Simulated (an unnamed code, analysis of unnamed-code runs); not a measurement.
# MgF2 (P4_2/mnm), nudged elastic band: Mg_i by the interstitialcy path (q = +2)

How high is the barrier when Mg changes place in MgF2 (P4_2/mnm)? The case: Mg_i by the interstitialcy path, charge +2, in a cell of 72 host atoms with 1 Mg put in.

Main program and level: unnamed code; plane-wave PAW DFT, PBEsol; nudged elastic band between two relaxed defect structures at fixed charge in a uniform background; PAW set soft_1.

### 1. The starting structure

The cell holds 73 atoms: 25 Mg and 48 F. Its edges and angles: a = 9.279 Å, b = 9.279 Å, c = 9.191 Å, α = 90.0°, β = 90.0°, γ = 90.0°. It derives from MgF2 (space group P4_2/mnm). Nearest the centre at fractional (0.269, 0.345, 0.169): Mg73 at 0.90 Å, Mg1 at 0.90 Å, F6 at 1.67 Å, F9 at 1.68 Å, F3 at 1.72 Å, F11 at 2.59 Å, F4 at 2.60 Å, F5 at 2.61 Å. The cell carries charge +2.

The cell's shortest repeat is 9.2 Å.

### 2. Relaxation of the start point, charge +2

A barrier is counted from a minimum, so both ends are relaxed first. Small random displacements break the symmetry of the ideal sites, so that the defect can distort if it gains by it. The charge of +2 is set by the electron count, and a uniform background keeps the cell neutral.

qp2.start/input.yaml reads:

```yaml
crystal:
  lattice:
    - [9.27873723, 0.0, 0.0]
    - [0.0, 9.27873723, 0.0]
    - [0.0, 0.0, 9.19092355]
  atoms:
    - { symbol: Mg, position: [0.25, 0.25, 0.16666667] }
    - { symbol: Mg, position: [0.0, 0.0, 0.0] }
    - { symbol: F, position: [0.34826869, 0.34826869, 0.0] }
    - { symbol: F, position: [0.40173131, 0.09826869, 0.16666667] }
    - { symbol: F, position: [0.15173131, 0.15173131, 0.0] }
    - { symbol: F, position: [0.09826869, 0.40173131, 0.16666667] }
    - { symbol: Mg, position: [0.25, 0.25, 0.5] }
    - { symbol: Mg, position: [0.0, 0.0, 0.33333333] }
    - { symbol: F, position: [0.34826869, 0.34826869, 0.33333333] }
    - { symbol: F, position: [0.40173131, 0.09826869, 0.5] }
    - { symbol: F, position: [0.15173131, 0.15173131, 0.33333333] }
    - { symbol: F, position: [0.09826869, 0.40173131, 0.5] }
    - { symbol: Mg, position: [0.25, 0.25, 0.83333333] }
    - { symbol: Mg, position: [0.0, 0.0, 0.66666667] }
    - { symbol: F, position: [0.34826869, 0.34826869, 0.66666667] }
    - { symbol: F, position: [0.40173131, 0.09826869, 0.83333333] }
    - { symbol: F, position: [0.15173131, 0.15173131, 0.66666667] }
    - { symbol: F, position: [0.09826869, 0.40173131, 0.83333333] }
    - { symbol: Mg, position: [0.25, 0.75, 0.16666667] }
    - { symbol: Mg, position: [0.0, 0.5, 0.0] }
    - { symbol: F, position: [0.34826869, 0.84826869, 0.0] }
    - { symbol: F, position: [0.40173131, 0.59826869, 0.16666667] }
    - { symbol: F, position: [0.15173131, 0.65173131, 0.0] }
    - { symbol: F, position: [0.09826869, 0.90173131, 0.16666667] }
    - { symbol: Mg, position: [0.25, 0.75, 0.5] }
    - { symbol: Mg, position: [0.0, 0.5, 0.33333333] }
    - { symbol: F, position: [0.34826869, 0.84826869, 0.33333333] }
    - { symbol: F, position: [0.40173131, 0.59826869, 0.5] }
    - { symbol: F, position: [0.15173131, 0.65173131, 0.33333333] }
    - { symbol: F, position: [0.09826869, 0.90173131, 0.5] }
    - { symbol: Mg, position: [0.25, 0.75, 0.83333333] }
    - { symbol: Mg, position: [0.0, 0.5, 0.66666667] }
    - { symbol: F, position: [0.34826869, 0.84826869, 0.66666667] }
    - { symbol: F, position: [0.40173131, 0.59826869, 0.83333333] }
    - { symbol: F, position: [0.15173131, 0.65173131, 0.66666667] }
    - { symbol: F, position: [0.09826869, 0.90173131, 0.83333333] }
    - { symbol: Mg, position: [0.75, 0.25, 0.16666667] }
    - { symbol: Mg, position: [0.5, 0.0, 0.0] }
    - { symbol: F, position: [0.84826869, 0.34826869, 0.0] }
    - { symbol: F, position: [0.90173131, 0.09826869, 0.16666667] }
    - { symbol: F, position: [0.65173131, 0.15173131, 0.0] }
    - { symbol: F, position: [0.59826869, 0.40173131, 0.16666667] }
    - { symbol: Mg, position: [0.75, 0.25, 0.5] }
    - { symbol: Mg, position: [0.5, 0.0, 0.33333333] }
    - { symbol: F, position: [0.84826869, 0.34826869, 0.33333333] }
    - { symbol: F, position: [0.90173131, 0.09826869, 0.5] }
    - { symbol: F, position: [0.65173131, 0.15173131, 0.33333333] }
    - { symbol: F, position: [0.59826869, 0.40173131, 0.5] }
    - { symbol: Mg, position: [0.75, 0.25, 0.83333333] }
    - { symbol: Mg, position: [0.5, 0.0, 0.66666667] }
    - { symbol: F, position: [0.84826869, 0.34826869, 0.66666667] }
    - { symbol: F, position: [0.90173131, 0.09826869, 0.83333333] }
    - { symbol: F, position: [0.65173131, 0.15173131, 0.66666667] }
    - { symbol: F, position: [0.59826869, 0.40173131, 0.83333333] }
    - { symbol: Mg, position: [0.75, 0.75, 0.16666667] }
    - { symbol: Mg, position: [0.5, 0.5, 0.0] }
    - { symbol: F, position: [0.84826869, 0.84826869, 0.0] }
    - { symbol: F, position: [0.90173131, 0.59826869, 0.16666667] }
    - { symbol: F, position: [0.65173131, 0.65173131, 0.0] }
    - { symbol: F, position: [0.59826869, 0.90173131, 0.16666667] }
    - { symbol: Mg, position: [0.75, 0.75, 0.5] }
    - { symbol: Mg, position: [0.5, 0.5, 0.33333333] }
    - { symbol: F, position: [0.84826869, 0.84826869, 0.33333333] }
    - { symbol: F, position: [0.90173131, 0.59826869, 0.5] }
    - { symbol: F, position: [0.65173131, 0.65173131, 0.33333333] }
    - { symbol: F, position: [0.59826869, 0.90173131, 0.5] }
    - { symbol: Mg, position: [0.75, 0.75, 0.83333333] }
    - { symbol: Mg, position: [0.5, 0.5, 0.66666667] }
    - { symbol: F, position: [0.84826869, 0.84826869, 0.66666667] }
    - { symbol: F, position: [0.90173131, 0.59826869, 0.83333333] }
    - { symbol: F, position: [0.65173131, 0.65173131, 0.66666667] }
    - { symbol: F, position: [0.59826869, 0.90173131, 0.83333333] }
    - { symbol: Mg, position: [0.28884, 0.440301, 0.171306] }
total_charge: 2
basis:
  ecutwfc: 420
  xc_grid: 2
hamiltonian:
  xc: pbesol
  pseudopotentials: { kind: paw, paw: { folder: soft_1 }, xc_functional: pbe }
kpoints:
  mp_grid: { grid: [1, 1, 1], shift: [0.25, 0.25, 0.25] }
scf:
  occupations: { method: fixed }
  max_iter: 120
output:
  forces: true
relax:
  f_tol: 0.02
  max_steps: 70
  random_displacement: { amplitude: 0.03, seed: 9367 }
```

Run with:

```bash
dft run input.yaml --threads 4 --pin off --max-ram 8478MiB --backend cpu --events-out ev --progress --plain --runs-dir out
```

Numbers of over 12 decimals in the logs are rounded to 6 here.

The program printed:

```text
[... repeated set-up lines and file paths are left out, and long positions are rounded to six places ...]
The last accepted step is kept in <dir> (removed where the run ends without a failure and the disk answers)
Engine: dft, aarch64-unknown-linux-gnu
Pseudopotentials: kind: paw
Pseudopotential: Mg, paw, valence charge 10, recommended cutoff 420 eV (normal), soft_1/Mg.paw
Pseudopotential: F, paw, valence charge 7, recommended cutoff 420 eV (normal), soft_1/F.paw
Functional definition: PBEsol
  exchange = pbesol_x
  correlation = pbesol_c
Crystal: 73 atoms, lattice volume = 791.292 Å³
Basis set: ecut = 420 eV, 15483 PW (Γ), exchange–correlation on 128×128×128 points (8 copies of the dense FFT grid, shifted against one another)
Bands: 365, of which v1, the nominal top of the filled ones, is band 292 counted from 1 (291 counted from 0)
Symmetry: 1 space group operations
k-points: 1
Non-local potential: Mg, projectors of the file, l = 0: 3, l = 1: 2, l = 2: 1
Non-local potential: F, projectors of the file, l = 0: 2, l = 1: 2, l = 2: 1
PAW form: soft (Blöchl's): semilocal exchange-correlation on the pseudo side does not see the compensation charge
PAW frozen core: Mg, regenerated for the run's functional, and the local potential with it (the file was generated under x = pbe(κ = 0.804, μ = 0.219515), c = pbe(β = 0.066725))
PAW frozen core: F, regenerated for the run's functional, and the local potential with it (the file was generated under x = pbe(κ = 0.804, μ = 0.219515), c = pbe(β = 0.066725))
PAW one-centre angular grid: Mg, 110 points (default); XC on 64 Gauss nodes
PAW one-centre angular grid: F, 110 points (default); XC on 64 Gauss nodes
Initial density: superposition of atomic densities (chi_scale 0.1, normalization cell, long waves kept (reshape's long-wave potential 0.65 eV rms))
Initial wavefunctions: pseudopotential atomic-orbital guess
Functional: x = pbesol(κ = 0.804, μ = 0.123457), c = pbesol(β = 0.046)
SCF iter   1: F=—  HF=-86378.776701 eV  |F-HF|=—  |Δ(HF+E_count)|=         —  Δρ=1.21e-1  dr2=8.03e1  ethr=3.10e-3  ⟨swp⟩=5.0  Hψ=1468  notcnv=0  defer=71
preconditioner: auto → Resta (q_TF=auto, 2.594 Å⁻¹)  ε∞=3.0  [insulator: Δε(μ)=3.263 eV  Ē_g=18.207 eV  n_scr=250 (ndim 8)  ℏωp=25.9 eV  f_vac=0.003  ε∞_Penn≈3.0]
SCF iter   2: F=—  HF=-86354.475941 eV  |F-HF|=—  |Δ(HF+E_count)|=    2.43e1  Δρ=5.17e-2  dr2=1.83e1  ethr=3.10e-3  ⟨swp⟩=4.0  Hψ=692  notcnv=0  defer=69
SCF iter   3: F=—  HF=-86350.704393 eV  |F-HF|=—  |Δ(HF+E_count)|=    3.77e0  Δρ=1.96e-2  dr2=3.18e0  ethr=3.10e-3  ⟨swp⟩=3.0  Hψ=565  notcnv=0  defer=70
SCF iter   4: F=—  HF=-86349.939998 eV  |F-HF|=—  |Δ(HF+E_count)|=   7.64e-1  Δρ=4.44e-3  dr2=1.83e-1  ethr=5.44e-4  ⟨swp⟩=3.0  Hψ=536  notcnv=0  defer=70
SCF iter   5: F=—  HF=-86349.947042 eV  |F-HF|=—  |Δ(HF+E_count)|=   7.04e-3  Δρ=1.41e-3  dr2=1.21e-2  ethr=3.13e-5  ⟨swp⟩=3.0  Hψ=590  notcnv=0  defer=71
SCF iter   6: F=—  HF=-86349.958601 eV  |F-HF|=—  |Δ(HF+E_count)|=   1.16e-2  Δρ=1.13e-3  dr2=5.48e-3  ethr=2.07e-6  ⟨swp⟩=3.0  Hψ=591  notcnv=0  defer=71
SCF iter   7: F=—  HF=-86349.959286 eV  |F-HF|=—  |Δ(HF+E_count)|=   6.85e-4  Δρ=1.55e-4  dr2=1.30e-4  ethr=9.38e-7  ⟨swp⟩=2.0  Hψ=559  notcnv=0  defer=71
SCF iter   8: F=—  HF=-86349.959461 eV  |F-HF|=—  |Δ(HF+E_count)|=   1.75e-4  Δρ=6.30e-5  dr2=1.92e-5  ethr=2.22e-8  ⟨swp⟩=2.0  Hψ=588  notcnv=0  defer=71
SCF iter   9: F=-86349.959479 eV  HF=-86349.959480 eV  |F-HF|=4.29e-7  |Δ(HF+E_count)|=   1.91e-5  Δρ=2.09e-5  dr2=1.80e-6  ethr=1.71e-9  ⟨swp⟩=4.0  Hψ=1134  notcnv=0
SCF 1 converged in 9 iterations: F = -86349.959479 eV  dr2 = 1.80e-6
  greatest PAW one-centre occupation: 1.001 electrons in one spin orbital (limit 2), on the Mg atom at site 72 (counted from 0), in its partial waves of l = 1
relax step   1: F+E_penalty+E_count = -86349.95947938 eV  Δ(F+E_penalty+E_count) = +0.000e0 eV  max|allowed force component| = 1.099e1 eV/Å  Δτ_max = 0.0000 Å  (9 SCF iters, dr2 threshold 1.00e-5 eV, accepted)
[... the SCF cycles and remarks between the steps are left out from here to the last step ...]
relax step   2: F+E_penalty+E_count = -86353.28196580 eV  Δ(F+E_penalty+E_count) = -3.322e0 eV  max|allowed force component| = 6.907e0 eV/Å  Δτ_max = 0.1449 Å  (6 SCF iters, dr2 threshold 1.00e-4 eV, accepted)
relax step   3: F+E_penalty+E_count = -86355.76285336 eV  Δ(F+E_penalty+E_count) = -2.481e0 eV  max|allowed force component| = 2.131e0 eV/Å  Δτ_max = 0.1929 Å  (6 SCF iters, dr2 threshold 1.00e-4 eV, accepted)
relax step   4: F+E_penalty+E_count = -86356.54056611 eV  Δ(F+E_penalty+E_count) = -7.777e-1 eV  max|allowed force component| = 8.959e-1 eV/Å  Δτ_max = 0.1980 Å  (6 SCF iters, dr2 threshold 1.00e-4 eV, accepted)
relax step   5: F+E_penalty+E_count = -86356.74954749 eV  Δ(F+E_penalty+E_count) = -2.090e-1 eV  max|allowed force component| = 2.476e-2 eV/Å  Δτ_max = 0.1732 Å  (5 SCF iters, dr2 threshold 7.64e-5 eV, accepted)
relax step   6: F+E_penalty+E_count = -86356.74955486 eV  Δ(F+E_penalty+E_count) = -7.370e-6 eV  max|allowed force component| = 2.439e-2 eV/Å  Δτ_max = 0.0000 Å  (5 SCF iters, accepted)
SCF iter   1: F=—  HF=-86356.749638 eV  |F-HF|=—  |Δ(HF+E_count)|=         —  Δρ=1.18e-3  dr2=4.14e-3  ethr=2.21e-5  ⟨swp⟩=3.0  Hψ=547  notcnv=0  defer=71
SCF iter   2: F=—  HF=-86356.749195 eV  |F-HF|=—  |Δ(HF+E_count)|=   4.43e-4  Δρ=6.07e-4  dr2=1.16e-3  ethr=7.09e-7  ⟨swp⟩=2.0  Hψ=399  notcnv=0  defer=71
SCF iter   3: F=—  HF=-86356.749136 eV  |F-HF|=—  |Δ(HF+E_count)|=   5.88e-5  Δρ=6.47e-5  dr2=1.90e-5  ethr=1.99e-7  ⟨swp⟩=2.0  Hψ=590  notcnv=0  defer=70
SCF iter   4: F=—  HF=-86356.751030 eV  |F-HF|=—  |Δ(HF+E_count)|=   1.89e-3  Δρ=3.82e-5  dr2=5.91e-6  ethr=3.26e-9  ⟨swp⟩=2.0  Hψ=563  notcnv=0  defer=69
SCF iter   5: F=—  HF=-86356.751029 eV  |F-HF|=—  |Δ(HF+E_count)|=   4.21e-7  Δρ=1.12e-5  dr2=6.06e-7  ethr=1.01e-9  ⟨swp⟩=2.0  Hψ=479  notcnv=0  defer=69
SCF iter   6: F=-86356.751030 eV  HF=-86356.751030 eV  |F-HF|=1.58e-8  |Δ(HF+E_count)|=   9.81e-8  Δρ=3.81e-6  dr2=7.22e-8  ethr=1.71e-11  ⟨swp⟩=4.0  Hψ=1126  notcnv=0
SCF 7 converged in 6 iterations: F = -86356.751030 eV  dr2 = 7.22e-8
relax step   7: F+E_penalty+E_count = -86356.75102958 eV  Δ(F+E_penalty+E_count) = -1.475e-3 eV  max|allowed force component| = 2.062e-3 eV/Å  Δτ_max = 0.0112 Å  (6 SCF iters, accepted)
SCF converged after 6 iterations
Free energy (F): -86356.751030 eV
Harris-Foulkes:  -86356.751030 eV  (|F-HF|=1.58e-8)
Internal energy: -86356.751030 eV  (E = F + TS)
E sigma→0 (E₀):  -86356.751030 eV
Fermi energy:    2.460774 eV
--- Per-component energies (eV) ---
  E_band       = -10121.972736
  E_kinetic    = 11308.544810
  E_local      = -67719.362692  (includes V_loc(G=0)·N_el)
  E_nonlocal   = 9079.123788
  E_hartree    = 23671.987585
  E_xc         = -4322.656580
  E_vxc        = -5583.435767  (∫ρ·V_xc dr)
  E_paw        = -16762.088648  (= ΣΔE_a)
  E_vpaw       = -4550.850381  (= ΣTr[D̂ρ^β])
  E_aug_tail   = 0.027901  (compensation charges beyond the density's cutoff)
  E_ewald      = -41615.836000
  E_core_change = 3.508806  (= ΣΔE_core)
  E_smearing   = -0.000000  (= −TS)
  E_closure    = 0.000000  (closes the sum)
  E_deformation_potential = 26.278180  (in the stress; not in F)
  Σ components = -86356.751030   (vs F -86356.751030, Δ=0.00e0)
--- Forces (eV/Å), atoms counted from 1 ---
  atom   1  Mg     0.00125117     0.00206220     0.00004100
  atom   2  Mg    -0.00028468    -0.00008983    -0.00004188
  atom   3  F     -0.00016836     0.00124139     0.00008843
  atom   4  F      0.00065446    -0.00015695     0.00026155
  atom   5  F      0.00051356    -0.00037850    -0.00029578
  atom   6  F      0.00022092     0.00115575    -0.00017401
  [... 2 atoms left out ...]
  atom   9  F     -0.00043284     0.00124627    -0.00050892
  [... 1 atom left out ...]
  atom  11  F      0.00056018    -0.00034879     0.00027685
  [... 10 atoms left out ...]
  atom  22  F      0.00028883    -0.00049311    -0.00000845
  [... 39 atoms left out ...]
  atom  62  Mg    -0.00024233    -0.00038722    -0.00027479
  [... 10 atoms left out ...]
  atom  73  Mg    -0.00034645     0.00074578    -0.00053103
  max |Σ_I F_I| component: 7.08e-5 eV/Å
--- Relaxed structure (7 steps of the walk, 7 accepted, 0 SCFs on fresh bases) ---
  F+E_penalty+E_count = -86356.75102958 eV   max|allowed force component| = 2.062e-3 eV/Å
  atoms:
    - { symbol: Mg, position: [0.239877, 0.208820, 0.166656] }
    - { symbol: Mg, position: [-0.006147, -0.000479, -0.004088] }
    - { symbol: F, position: [0.334051, 0.362338, 0.022474] }
    - { symbol: F, position: [0.402771, 0.086200, 0.166645] }
    - { symbol: F, position: [0.151958, 0.145305, -0.008851] }
    - { symbol: F, position: [0.082770, 0.385765, 0.166685] }
    [... 2 atoms left out ...]
    - { symbol: F, position: [0.334080, 0.362322, 0.310892] }
    [... 1 atom left out ...]
    - { symbol: F, position: [0.151968, 0.145296, 0.342164] }
    [... 10 atoms left out ...]
    - { symbol: F, position: [0.418747, 0.612357, 0.166676] }
    [... 39 atoms left out ...]
    - { symbol: Mg, position: [0.521119, 0.498020, 0.339729] }
    [... 10 atoms left out ...]
    - { symbol: Mg, position: [0.250780, 0.499031, 0.166713] }
```

Wall time 89 s (4 threads of Arm Neoverse V1, shared host); peak memory 1.5 GiB; 5.7 min of CPU time.

Step by step:

```csv
step,energy less that of the first step (eV),largest force component (eV/Å)
1,0.0000,10.9871
2,-3.3225,6.9071
3,-5.8034,2.1311
4,-6.5811,0.8959
5,-6.7901,0.0248
6,-6.7901,0.0244
7,-6.7916,0.0021
```

The atoms that moved most (Å, from the sites as typed, ahead of the random displacement, the mean shift of all atoms taken out):

```csv
atom,dx,dy,dz,length
Mg73,-0.355,0.546,-0.042,0.653
Mg1,-0.096,-0.381,0.001,0.393
Mg19,0.105,0.365,0.000,0.380
F23,0.144,-0.147,0.207,0.292
F29,0.144,-0.147,-0.206,0.291
F3,-0.134,0.131,0.207,0.280
F9,-0.134,0.131,-0.206,0.278
F6,-0.146,-0.147,0.001,0.207
```

Neighbours of Mg73 at the end:

```csv
atom,distance (Å)
F22,1.880
F6,1.880
F9,1.991
F3,1.991
F29,1.991
F23,1.991
Mg1,2.695
Mg19,2.695
```

Read from the output:

| Property | Result |
| --- | --- |
| free energy | -86356.7510 eV |
| r.m.s. move of the farther half of the atoms | 0.06156 Å |
| largest move from the ideal geometry of this structure, a common shift of the far atoms taken out | 0.6593 Å |

The relaxation gained 6.792 eV and ended with a largest force component of 0.0021 eV/Å.

### 3. Relaxation of the end point, charge +2

The end point is relaxed in the same cell and settings, so that the two energies compare. Atoms more than 3.2 Å from the middle of the hop start where the first relaxation left them, the nearer ones on or close to their ideal places, with small random displacements.

qp2.end/input.yaml reads:

```yaml
crystal:
  lattice:
    - [9.27873723, 0.0, 0.0]
    - [0.0, 9.27873723, 0.0]
    - [0.0, 0.0, 9.19092355]
  atoms:
    - { symbol: Mg, position: [0.2112, 0.0597, 0.162] }
    - { symbol: Mg, position: [-0.00750844, 0.00015168, -0.00407802] }
    - { symbol: F, position: [0.34826869, 0.34826869, 0.0] }
    - { symbol: F, position: [0.40173131, 0.09826869, 0.16666667] }
    - { symbol: F, position: [0.15173131, 0.15173131, 0.0] }
    - { symbol: F, position: [0.09826869, 0.40173131, 0.16666667] }
[... 2 atom lines left out ...]
    - { symbol: F, position: [0.34826869, 0.34826869, 0.33333333] }
[... 1 atom line left out ...]
    - { symbol: F, position: [0.15173131, 0.15173131, 0.33333333] }
[... 10 atom lines left out ...]
    - { symbol: F, position: [0.40173131, 0.59826869, 0.16666667] }
[... 19 atom lines left out ...]
    - { symbol: F, position: [0.59826869, 0.40173131, 0.16666667] }
[... 13 atom lines left out ...]
    - { symbol: Mg, position: [0.5, 0.5, 0.0] }
[... 5 atom lines left out ...]
    - { symbol: Mg, position: [0.5, 0.5, 0.33333333] }
[... 10 atom lines left out ...]
    - { symbol: Mg, position: [0.25, 0.25, 0.166667] }
total_charge: 2
basis:
  ecutwfc: 420
  xc_grid: 2
hamiltonian:
  xc: pbesol
  pseudopotentials: { kind: paw, paw: { folder: soft_1 }, xc_functional: pbe }
kpoints:
  mp_grid: { grid: [1, 1, 1], shift: [0.25, 0.25, 0.25] }
scf:
  occupations: { method: fixed }
  max_iter: 120
output:
  forces: true
relax:
  f_tol: 0.02
  max_steps: 70
  random_displacement: { amplitude: 0.01, seed: 9367 }
```

The program printed:

```text
[...]
Crystal: 73 atoms, lattice volume = 791.292 Å³
Basis set: ecut = 420 eV, 15483 PW (Γ), exchange–correlation on 128×128×128 points (8 copies of the dense FFT grid, shifted against one another)
Bands: 365, of which v1, the nominal top of the filled ones, is band 292 counted from 1 (291 counted from 0)
Symmetry: 1 space group operations
k-points: 1
[...]
SCF iter   1: F=—  HF=-86376.915438 eV  |F-HF|=—  |Δ(HF+E_count)|=         —  Δρ=1.21e-1  dr2=8.09e1  ethr=3.10e-3  ⟨swp⟩=5.0  Hψ=1280  notcnv=0  defer=71
[...]
SCF iter   9: F=-86347.987584 eV  HF=-86347.987584 eV  |F-HF|=8.56e-8  |Δ(HF+E_count)|=   1.43e-5  Δρ=2.52e-5  dr2=3.14e-6  ethr=1.71e-9  ⟨swp⟩=3.0  Hψ=1383  notcnv=0
SCF 1 converged in 9 iterations: F = -86347.987584 eV  dr2 = 3.14e-6
[...]
atom  62  Mg    -0.00000953     0.00114346     0.00123814
  [... 10 atoms left out ...]
  atom  73  Mg    -0.00147048     0.00209328     0.00051658
  max |Σ_I F_I| component: 2.54e-4 eV/Å
--- Relaxed structure (7 steps of the walk, 7 accepted, 0 SCFs on fresh bases) ---
  F+E_penalty+E_count = -86356.75091397 eV   max|allowed force component| = 7.349e-3 eV/Å
  atoms:
    - { symbol: Mg, position: [0.249073, 0.001305, 0.166451] }
    - { symbol: Mg, position: [-0.021201, 0.002088, -0.006494] }
    - { symbol: F, position: [0.347753, 0.355066, -0.008865] }
    - { symbol: F, position: [0.417077, 0.114545, 0.166513] }
    - { symbol: F, position: [0.165802, 0.137889, 0.022160] }
    - { symbol: F, position: [0.096575, 0.413401, 0.166558] }
    [... 2 atoms left out ...]
    - { symbol: F, position: [0.347736, 0.355082, 0.341941] }
    [... 1 atom left out ...]
    - { symbol: F, position: [0.165844, 0.137844, 0.310869] }
    [... 10 atoms left out ...]
    - { symbol: F, position: [0.401534, 0.588408, 0.166562] }
    [... 39 atoms left out ...]
    - { symbol: Mg, position: [0.506128, 0.500543, 0.337273] }
    [... 10 atoms left out ...]
    - { symbol: Mg, position: [0.259842, 0.291344, 0.166534] }
[key lines of the parts left out:]
SCF converged after 3 iterations
Free energy (F): -86356.750914 eV
Fermi energy:    2.460130 eV
```

Run time: 86 s. Hardware: 4 threads; peak memory 1.5 GiB.

Relaxation path:

```csv
step,energy less that of the first step (eV),largest force component (eV/Å)
1,0.0000,12.3289
2,-4.2118,7.8523
3,-7.0159,2.7242
4,-8.3104,1.4183
5,-8.7256,0.3951
6,-8.7633,0.0075
7,-8.7633,0.0073
```

The atoms that moved most (Å, from the sites as typed, ahead of the random displacement):

```csv
atom,dx,dy,dz,length
Mg19,-0.199,-0.730,-0.001,0.756
Mg1,0.351,-0.542,0.041,0.647
Mg73,0.091,0.384,-0.001,0.394
F27,-0.147,0.103,-0.288,0.339
F21,-0.147,0.103,0.286,0.337
F23,-0.144,0.099,-0.286,0.335
F29,-0.144,0.099,0.284,0.333
F11,0.130,-0.129,-0.206,0.276
```

Neighbours of Mg73 at the end:

```csv
atom,distance (Å)
F6,1.891
F3,1.901
F9,1.901
F11,2.133
F5,2.133
F4,2.195
Mg1,2.693
F22,3.054
```

Read from the output:

```
free energy                                                                                       : -86356.7509 eV
r.m.s. move of the farther half of the atoms                                                      : 0.09184 Å
largest move from the ideal geometry of this structure, a common shift of the far atoms taken out : 0.6679 Å
```

The relaxation gained 8.763 eV and ended with a largest force component of 0.0073 eV/Å. The end lies within 1 meV of the start.

[end of part 1 of 3]

[Logs are printed without paths, hosts, clocks, repeated set-up lines and the standing remarks that a program may print on its own settings, such as how far it seeks lower states.]

[Hosts, paths, dates, database ids (printed as entryN), source tags and the programs' standing remarks are cut or masked in the printed files.]
